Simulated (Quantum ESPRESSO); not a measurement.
**CaFe2As2: parallel and opposed starts**

Does CaFe2As2 prefer parallel or opposed moments, or none?

Method: PBEsol; plane waves with GBRV 1.5 PBEsol potentials, no spin-orbit coupling, in Quantum ESPRESSO 7.5.

**What experiment says.**

For CaFe2As2, orthorhombic, antiferromagnetic (earlier neutron work quoted by the paper), “Low energy spin dynamics in the antiferromagnetic phase of CaFe2As2” (2009, arxiv:0902.4492) quotes earlier work: moment (ordered moment per Fe) about 0.8 μB [Literature neutron value, given elsewhere in the paper as roughly 0.8; measured on …].

## 1. Set-up

Symmetry: Fmmm, No. 69, orthorhombic system. The conventional cell has a = 5.488 Å, b = 5.495 Å, c = 11.802 Å, α = 90.00°, β = 90.00°, γ = 90.00°. Ca has 8 As at 3.11 Å nearest. Fe has 4 As at 2.45 Å nearest. Nearest to As lie 4 Fe at 2.45 Å and 1 As at 2.92 Å and 4 Ca at 3.11 Å. Farther neighbours are not listed.

The cell comes from Materials Project 2023-11-01, a database of computed structures, and need not be the stable phase.

## 2. Run 1 (ferro ++)

The signs are those of the starting moments on the seeded atoms, the atoms that are given a moment.

Input file pw.in:

```
&CONTROL
  calculation = 'scf'
  prefix = 'pwscf'
  outdir = './tmp'
  pseudo_dir = './pseudo'
  disk_io = 'nowf'
/
&SYSTEM
  ibrav = 0
  nat = 5
  ntyp = 3
  ecutwfc = 40
  ecutrho = 280
  nbnd = 38
  occupations = 'smearing'
  smearing = 'fd'
  degauss = 0.00734986
  nspin = 2
  starting_magnetization(1) = 0
  starting_magnetization(2) = 0.175
  starting_magnetization(3) = 0
/
&ELECTRONS
  conv_thr = 1d-08
  electron_maxstep = 150
  mixing_beta = 0.3
/
ATOMIC_SPECIES
Ca     40.0780 ca_pbesol_v1.uspp.F.UPF
Fe     55.8450 fe_pbesol_v1.5.uspp.F.UPF
As     74.9216 as_pbesol_v1.uspp.F.UPF
CELL_PARAMETERS angstrom
   0.0000000000    2.7476037344    5.9011939204
   2.7440008356    0.0000000000    5.9011939204
   2.7440008356    2.7476037344    0.0000000000
ATOMIC_POSITIONS crystal
Ca      0.5000000000    0.5000000000    0.5000000000
Fe      0.2500000000    0.2500000000    0.2500000000
Fe      0.7500000000    0.7500000000    0.7500000000
As      0.8762355000    0.8762355000    0.1237645000
As      0.1237645000    0.1237645000    0.8762355000
K_POINTS automatic
8 8 8 0 0 0
```

The run is started by

```bash
$ OMP_NUM_THREADS=1 mpirun -n 4 pw.x -nk 4 -in pw.in > pw.out
```

Output:

```text
Program PWSCF v.7.5 starts

     Message from routine setup:
     using ibrav=0 with symmetry is DISCOURAGED, use correct ibrav instead

     K-points division:     npool     =       4
     Subspace diagonalization in iterative solution of the eigenvalue problem:

     G-vector sticks info
     --------------------
     sticks:   dense  smooth     PW     G-vecs:    dense   smooth      PW
     Sum        1913    1093    347                47515    20557    3621

     Using Slab Decomposition

     bravais-lattice index     =            0
     lattice parameter (alat)  =      12.3011  a.u.
     unit-cell volume          =     600.4887 (a.u.)^3
     number of atoms/cell      =            5
     number of atomic types    =            3
     number of electrons       =        52.00
     number of Kohn-Sham states=           38
     kinetic-energy cutoff     =      40.0000  Ry
     charge density cutoff     =     280.0000  Ry
     scf convergence threshold =      1.0E-08
     mixing beta               =       0.3000
     number of iterations used =            8  plain     mixing
     Exchange-correlation= SLA  PW   PSX  PSC
                           (   1   4  10   8   0   0   0)

     celldm(1)=  12.301147  celldm(2)=   0.000000  celldm(3)=   0.000000
     celldm(4)=   0.000000  celldm(5)=   0.000000  celldm(6)=   0.000000

     crystal axes: (cart. coord. in units of alat)
               a(1) = (   0.000000   0.422092   0.906553 )
               a(2) = (   0.421539   0.000000   0.906553 )
               a(3) = (   0.421539   0.422092   0.000000 )

     reciprocal axes: (cart. coord. in units 2 pi/alat)
               b(1) = ( -1.186131  1.184575  0.551540 )
               b(2) = (  1.186131 -1.184575  0.551540 )
               b(3) = (  1.186131  1.184575 -0.551540 )

     PseudoPot. # 1 for Ca read from file:
     ca_pbesol_v1.uspp.F.UPF
     Pseudo is Ultrasoft + core correction, Zval = 10.0
     Generated by new atomic code, or converted to UPF format
     Using radial grid of  845 points,  6 beta functions with:
                l(1) =   0
                l(2) =   0
                l(3) =   1
                l(4) =   1
                l(5) =   2
                l(6) =   2
     Q(r) pseudized with  8 coefficients,  rinner =    1.500   1.500   1.500
                                                       1.500   1.500

     PseudoPot. # 2 for Fe read from file:
     fe_pbesol_v1.5.uspp.F.UPF
     Pseudo is Ultrasoft + core correction, Zval = 16.0
     Generated by new atomic code, or converted to UPF format
     Using radial grid of  861 points,  6 beta functions with:
                l(1) =   0
                l(2) =   0
                l(3) =   1
                l(4) =   1
                l(5) =   2
                l(6) =   2
     Q(r) pseudized with  8 coefficients,  rinner =    1.000   1.000   1.000
                                                       1.000   1.000

     PseudoPot. # 3 for As read from file:
     as_pbesol_v1.uspp.F.UPF
     Pseudo is Ultrasoft + core correction, Zval =  5.0
     Generated by new atomic code, or converted to UPF format
     Using radial grid of  875 points,  6 beta functions with:
                l(1) =   0
                l(2) =   0
                l(3) =   1
                l(4) =   1
                l(5) =   2
                l(6) =   2
     Q(r) pseudized with  8 coefficients,  rinner =    1.300   1.300   1.300
                                                       1.300   1.300

     atomic species   valence    mass     pseudopotential
     Ca               10.00    40.07800     Ca( 1.00)
     Fe               16.00    55.84500     Fe( 1.00)
     As                5.00    74.92160     As( 1.00)

     Starting magnetic structure
     atomic species   magnetization
     Ca              0.000
     Fe              0.175
     As              0.000

      8 Sym. Ops., with inversion, found

   Cartesian axes

     site n.     atom                  positions (alat units)
         1        Ca     tau(   1) = (   0.4215387   0.4220922   0.9065529  )
         2        Fe     tau(   2) = (   0.2107694   0.2110461   0.4532764  )
         3        Fe     tau(   3) = (   0.6323081   0.6331383   1.3598293  )
         4        As     tau(   4) = (   0.4215387   0.4220922   1.5887077  )
         5        As     tau(   5) = (   0.4215387   0.4220922   0.2243981  )

     number of k points=    95  Fermi-Dirac smearing, width (Ry)=  0.0073
                       cart. coord. in units 2pi/alat
        k(    1) = (   0.0000000   0.0000000   0.0000000), wk =   0.0019531
        k(    2) = (   0.1482663   0.1480719  -0.0689425), wk =   0.0156250
        k(    3) = (   0.2965326   0.2961438  -0.1378849), wk =   0.0156250
        k(    4) = (   0.4447990   0.4442157  -0.2068274), wk =   0.0156250
        k(    5) = (  -0.5930653  -0.5922876   0.2757699), wk =   0.0078125
        [... 90 further k-points ...]

     Dense  grid:    47515 G-vectors     FFT dimensions: (  72,  72,  40)

     Smooth grid:    20557 G-vectors     FFT dimensions: (  50,  50,  30)

     Check: negative core charge=   -0.000018
     Generating pointlists ...
     new r_m :   0.1970 (alat units)  2.4232 (a.u.) for type    1
     new r_m :   0.1551 (alat units)  1.9077 (a.u.) for type    2
     new r_m :   0.1551 (alat units)  1.9077 (a.u.) for type    3

     Initial potential from superposition of free atoms

     starting charge      49.9944, renormalised to      52.0000
     Starting wfcs are   44 randomized atomic wfcs

     Self-consistent Calculation

     iteration #  1     ecut=    40.00 Ry     beta= 0.30
     Davidson diagonalization with overlap
     ethr =  1.00E-02,  avg # of iterations =  3.1

     total energy              =    -655.21065806 Ry
     estimated scf accuracy    <       1.21645274 Ry

     total magnetization       =     4.05 Bohr mag/cell
     absolute magnetization    =     4.33 Bohr mag/cell

     iteration #  2     ecut=    40.00 Ry     beta= 0.30
     Davidson diagonalization with overlap
     ethr =  2.34E-03,  avg # of iterations =  2.1

     total energy              =    -655.21021450 Ry
     estimated scf accuracy    <       0.92344655 Ry

     total magnetization       =     5.24 Bohr mag/cell
     absolute magnetization    =     5.48 Bohr mag/cell

     iteration #  3     ecut=    40.00 Ry     beta= 0.30
     Davidson diagonalization with overlap
     ethr =  1.78E-03,  avg # of iterations =  2.0

     total energy              =    -655.32635019 Ry
     estimated scf accuracy    <       0.51943425 Ry

     total magnetization       =     4.01 Bohr mag/cell
     absolute magnetization    =     4.35 Bohr mag/cell

     [... further iterations left out ...]

     iteration # 11     ecut=    40.00 Ry     beta= 0.30
     Davidson diagonalization with overlap
     ethr =  2.12E-08,  avg # of iterations =  2.5

     total energy              =    -655.37466851 Ry
     estimated scf accuracy    <       0.00000278 Ry

     total magnetization       =     4.93 Bohr mag/cell
     absolute magnetization    =     5.30 Bohr mag/cell

     iteration # 12     ecut=    40.00 Ry     beta= 0.30
     Davidson diagonalization with overlap
     ethr =  5.34E-09,  avg # of iterations =  4.1

     total energy              =    -655.37467019 Ry
     estimated scf accuracy    <       0.00000020 Ry

     total magnetization       =     4.94 Bohr mag/cell
     absolute magnetization    =     5.31 Bohr mag/cell

     iteration # 13     ecut=    40.00 Ry     beta= 0.30
     Davidson diagonalization with overlap
     ethr =  3.78E-10,  avg # of iterations =  4.4

     total energy              =    -655.37467035 Ry
     estimated scf accuracy    <       0.00000003 Ry

     total magnetization       =     4.94 Bohr mag/cell
     absolute magnetization    =     5.31 Bohr mag/cell

     iteration # 14     ecut=    40.00 Ry     beta= 0.30
     Davidson diagonalization with overlap
     ethr =  6.44E-11,  avg # of iterations =  2.6

     Magnetic moment per site  (integrated on atomic sphere of radius R)
     atom   1 (R=0.197)  charge=  8.4957  magn=  0.0380
     atom   2 (R=0.155)  charge= 14.2956  magn=  2.4023
     atom   3 (R=0.155)  charge= 14.2956  magn=  2.4023
     atom   4 (R=0.155)  charge=  2.7256  magn= -0.0243
     atom   5 (R=0.155)  charge=  2.7256  magn= -0.0243

     End of self-consistent calculation

     Number of k-points >= 100: set verbosity='high' to print the bands.

     the Fermi energy is    10.9454 ev

!    total energy              =    -655.37467037 Ry
     estimated scf accuracy    <          4.6E-09 Ry
     smearing contrib. (-TS)   =      -0.00966356 Ry
     internal energy E=F+TS    =    -655.36500682 Ry

     The total energy is F=E-TS. E is the sum of the following terms:
     one-electron contribution =    -439.68523040 Ry
     hartree contribution      =     239.59704486 Ry
     xc contribution           =    -132.37796957 Ry
     ewald contribution        =    -322.89885172 Ry

     total magnetization       =     4.94 Bohr mag/cell
     absolute magnetization    =     5.31 Bohr mag/cell

     convergence has been achieved in  14 iterations

=------------------------------------------------------------------------------=
   JOB DONE.
=------------------------------------------------------------------------------=
```

Run time: 1.8 min. Hardware: 4 MPI ranks of Intel Xeon Platinum 8375C at 2.90GHz (Ice Lake), shared host; peak memory 0.83 GiB.

Spin moment in the atom's sphere by atom:

```
atom  spin moment in the atom's sphere (μB)
 Ca1                                   0.04
 Fe2                                   2.40
 Fe3                                   2.40
 As4                                  -0.02
 As5                                  -0.02
```

Read from the output:

- smearing term TS: 0.1315 eV
- magnetization: 4.94 μB
- absolute magnetization: 5.309 μB
- final state: ferromagnetic

## 3. Run 2 (antiferro q=(0,1/2,1/2) +−−+)

The cell is doubled to 10 atoms to hold this order. The wavevector q is in fractions of the reciprocal vectors of the crystal's primitive cell, as the cells of these inputs are built from it; moments change sign between cells as cos(2π q·R).

Input file pw.in:

```
&CONTROL
  calculation = 'scf'
  prefix = 'pwscf'
  outdir = './tmp'
  pseudo_dir = './pseudo'
  disk_io = 'nowf'
/
&SYSTEM
  ibrav = 0
  nat = 10
  ntyp = 4
  ecutwfc = 40
  ecutrho = 280
  nbnd = 67
  occupations = 'smearing'
  smearing = 'fd'
  degauss = 0.00734986
  nspin = 2
  starting_magnetization(1) = 0
  starting_magnetization(2) = 0.175
  starting_magnetization(3) = -0.175
  starting_magnetization(4) = 0
/
&ELECTRONS
  conv_thr = 2d-08
  electron_maxstep = 150
  mixing_beta = 0.3
/
ATOMIC_SPECIES
Ca     40.0780 ca_pbesol_v1.uspp.F.UPF
Fe1    55.8450 fe_pbesol_v1.5.uspp.F.UPF
Fe2    55.8450 fe_pbesol_v1.5.uspp.F.UPF
As     74.9216 as_pbesol_v1.uspp.F.UPF
CELL_PARAMETERS angstrom
   0.0000000000    2.7476037344    5.9011939204
   5.4880016712    0.0000000000   11.8023878408
   5.4880016712    2.7476037344    5.9011939204
ATOMIC_POSITIONS crystal
Ca      0.5000000000    0.0000000000    0.5000000000
Ca      0.5000000000    0.5000000000    0.5000000000
Fe1     0.2500000000    0.0000000000    0.2500000000
Fe2     0.2500000000    0.5000000000    0.2500000000
Fe2     0.7500000000    0.0000000000    0.7500000000
Fe1     0.7500000000    0.5000000000    0.7500000000
As      0.8762355000    0.3762355000    0.1237645000
As      0.8762355000    0.8762355000    0.1237645000
As      0.1237645000    0.6237645000    0.8762355000
As      0.1237645000    0.1237645000    0.8762355000
K_POINTS automatic
8 4 8 0 0 0
```

Output:

```text
[banner, memory and clock lines left out]
Program PWSCF v.7.5 starts

     Message from routine setup:
     using ibrav=0 with symmetry is DISCOURAGED, use correct ibrav instead

     bravais-lattice index     =            0
     lattice parameter (alat)  =      12.3011  a.u.
     unit-cell volume          =    1200.9773 (a.u.)^3
     number of atoms/cell      =           10
     number of atomic types    =            4
     number of electrons       =       104.00
     number of Kohn-Sham states=           67
     kinetic-energy cutoff     =      40.0000  Ry
     charge density cutoff     =     280.0000  Ry
     scf convergence threshold =      2.0E-08
     mixing beta               =       0.3000
     number of iterations used =            8  plain     mixing
     Exchange-correlation= SLA  PW   PSX  PSC
                           (   1   4  10   8   0   0   0)

     celldm(1)=  12.301147  celldm(2)=   0.000000  celldm(3)=   0.000000
     celldm(4)=   0.000000  celldm(5)=   0.000000  celldm(6)=   0.000000

     crystal axes: (cart. coord. in units of alat)
               a(1) = (   0.000000   0.422092   0.906553 )
               a(2) = (   0.843077   0.000000   1.813106 )
               a(3) = (   0.843077   0.422092   0.906553 )

     reciprocal axes: (cart. coord. in units 2 pi/alat)
               b(1) = ( -1.186131  1.184575  0.551540 )
               b(2) = ( -0.000000 -1.184575  0.551540 )
               b(3) = (  1.186131  1.184575 -0.551540 )

     PseudoPot. # 1 for Ca read from file:
     ca_pbesol_v1.uspp.F.UPF
     Pseudo is Ultrasoft + core correction, Zval = 10.0

     PseudoPot. # 2 for Fe read from file:
     fe_pbesol_v1.5.uspp.F.UPF
     Pseudo is Ultrasoft + core correction, Zval = 16.0

     PseudoPot. # 3 for Fe read from file:
     fe_pbesol_v1.5.uspp.F.UPF
     Pseudo is Ultrasoft + core correction, Zval = 16.0

     PseudoPot. # 4 for As read from file:
     as_pbesol_v1.uspp.F.UPF
     Pseudo is Ultrasoft + core correction, Zval =  5.0

     atomic species   valence    mass     pseudopotential
     Ca               10.00    40.07800     Ca( 1.00)
     Fe1              16.00    55.84500     Fe( 1.00)
     Fe2              16.00    55.84500     Fe( 1.00)
     As                5.00    74.92160     As( 1.00)

     Starting magnetic structure
     atomic species   magnetization
     Ca              0.000
     Fe1             0.175
     Fe2            -0.175
     As              0.000

      8 Sym. Ops., with inversion, found ( 4 have fractional translation)

   Cartesian axes

     site n.     atom                  positions (alat units)
         1        Ca     tau(   1) = (   0.4215387   0.4220922   0.9065529  )
         2        Ca     tau(   2) = (   0.8430775   0.4220922   1.8131058  )
         3        Fe1    tau(   3) = (   0.2107694   0.2110461   0.4532764  )
         4        Fe2    tau(   4) = (   0.6323081   0.2110461   1.3598293  )
         5        Fe2    tau(   5) = (   0.6323081   0.6331383   1.3598293  )
         6        Fe1    tau(   6) = (   1.0538469   0.6331383   2.2663822  )
         7        As     tau(   7) = (   0.4215387   0.4220922   1.5887077  )
         8        As     tau(   8) = (   0.8430775   0.4220922   2.4952605  )
         9        As     tau(   9) = (   1.2646162   0.4220922   2.0375039  )
        10        As     tau(  10) = (   0.8430775   0.4220922   1.1309510  )

     number of k points=    55  Fermi-Dirac smearing, width (Ry)=  0.0073
                       cart. coord. in units 2pi/alat
        k(    1) = (   0.0000000   0.0000000   0.0000000), wk =   0.0039062
        k(    2) = (   0.1482663   0.1480719  -0.0689425), wk =   0.0312500
        k(    3) = (   0.2965326   0.2961438  -0.1378849), wk =   0.0312500
        k(    4) = (   0.4447990   0.4442157  -0.2068274), wk =   0.0312500
        k(    5) = (  -0.5930653  -0.5922876   0.2757699), wk =   0.0078125
        [... 50 further k-points ...]

     Dense  grid:    94967 G-vectors     FFT dimensions: (  72, 144,  90)

     Smooth grid:    41097 G-vectors     FFT dimensions: (  50, 100,  72)

     Check: negative core charge=   -0.000018
     Generating pointlists ...
     new r_m :   0.1970 (alat units)  2.4232 (a.u.) for type    1
     new r_m :   0.1551 (alat units)  1.9077 (a.u.) for type    2
     new r_m :   0.1551 (alat units)  1.9077 (a.u.) for type    3
     new r_m :   0.1551 (alat units)  1.9077 (a.u.) for type    4

     Initial potential from superposition of free atoms

     starting charge      99.9887, renormalised to     104.0000
     Starting wfcs are   88 randomized atomic wfcs

     Self-consistent Calculation

     iteration #  1     ecut=    40.00 Ry     beta= 0.30
     Davidson diagonalization with overlap
     ethr =  1.00E-02,  avg # of iterations =  2.5

     total energy              =   -1310.43420480 Ry
     estimated scf accuracy    <       2.48680227 Ry

     total magnetization       =    -0.00 Bohr mag/cell
     absolute magnetization    =     8.54 Bohr mag/cell

     iteration #  2     ecut=    40.00 Ry     beta= 0.30
     Davidson diagonalization with overlap
     ethr =  2.39E-03,  avg # of iterations =  2.1

     total energy              =   -1310.41588031 Ry
     estimated scf accuracy    <       2.08652788 Ry

     total magnetization       =    -0.00 Bohr mag/cell
     absolute magnetization    =    10.64 Bohr mag/cell

     [... further iterations left out ...]

     iteration # 13     ecut=    40.00 Ry     beta= 0.30
     Davidson diagonalization with overlap
     ethr =  2.49E-10,  avg # of iterations =  4.2

     total energy              =   -1310.76294977 Ry
     estimated scf accuracy    <       0.00000013 Ry

     total magnetization       =     0.00 Bohr mag/cell
     absolute magnetization    =     9.85 Bohr mag/cell

     iteration # 14     ecut=    40.00 Ry     beta= 0.30
     Davidson diagonalization with overlap
     ethr =  1.23E-10,  avg # of iterations =  2.0

     Magnetic moment per site  (integrated on atomic sphere of radius R)
     atom   1 (R=0.197)  charge=  8.4851  magn=  0.0000
     atom   2 (R=0.197)  charge=  8.4851  magn=  0.0000
     atom   3 (R=0.155)  charge= 14.3048  magn=  2.2157
     atom   4 (R=0.155)  charge= 14.3047  magn= -2.2159
     atom   5 (R=0.155)  charge= 14.3047  magn= -2.2159
     atom   6 (R=0.155)  charge= 14.3048  magn=  2.2157
     atom   7 (R=0.155)  charge=  2.7316  magn= -0.0000
     atom   8 (R=0.155)  charge=  2.7316  magn=  0.0000
     atom   9 (R=0.155)  charge=  2.7316  magn=  0.0000
     atom  10 (R=0.155)  charge=  2.7316  magn= -0.0000

     End of self-consistent calculation

     Number of k-points >= 100: set verbosity='high' to print the bands.

     the Fermi energy is    10.9402 ev

!    total energy              =   -1310.76294982 Ry
     estimated scf accuracy    <       0.00000002 Ry
     smearing contrib. (-TS)   =      -0.01749745 Ry
     internal energy E=F+TS    =   -1310.74545237 Ry

     The total energy is F=E-TS. E is the sum of the following terms:
     one-electron contribution =    -879.86806602 Ry
     hartree contribution      =     479.61831800 Ry
     xc contribution           =    -264.69800091 Ry
     ewald contribution        =    -645.79770344 Ry

     total magnetization       =    -0.00 Bohr mag/cell
     absolute magnetization    =     9.85 Bohr mag/cell

     convergence has been achieved in  14 iterations
```

Wall time 9.8 min (4 MPI ranks); peak memory 2.1 GiB.

Spin moment in the atom's sphere by atom:

| atom | spin moment in the atom's sphere (μB) |
| --- | --- |
| Ca1 | 0.00 |
| Ca2 | 0.00 |
| Fe3 | 2.22 |
| Fe4 | -2.22 |
| Fe5 | -2.22 |
| Fe6 | 2.22 |
| As7 | 0.00 |
| As8 | 0.00 |
| As9 | 0.00 |
| As10 | 0.00 |

This step gave:

| Property | Result |
| --- | --- |
| smearing term TS | 0.2381 eV |
| magnetization | 0 μB |
| absolute magnetization | 9.846 μB |
| final state | antiferromagnetic |

(Continued in part 2 of 3.)

[Logs and program files are shortened in this print: banners, set-up blocks, solver, clock and traceback lines can be left out without a mark of their own.]

[Logs are printed without paths, hosts, clocks, repeated set-up lines and the standing remarks that a program may print on its own settings, such as how far it seeks lower states.]

[Hosts, paths, dates, database ids (printed as entryN), source tags and the programs' standing remarks are cut or masked in the printed files.]

[Where a cell is said to come from a database of computed structures, the database is the Materials Project.]
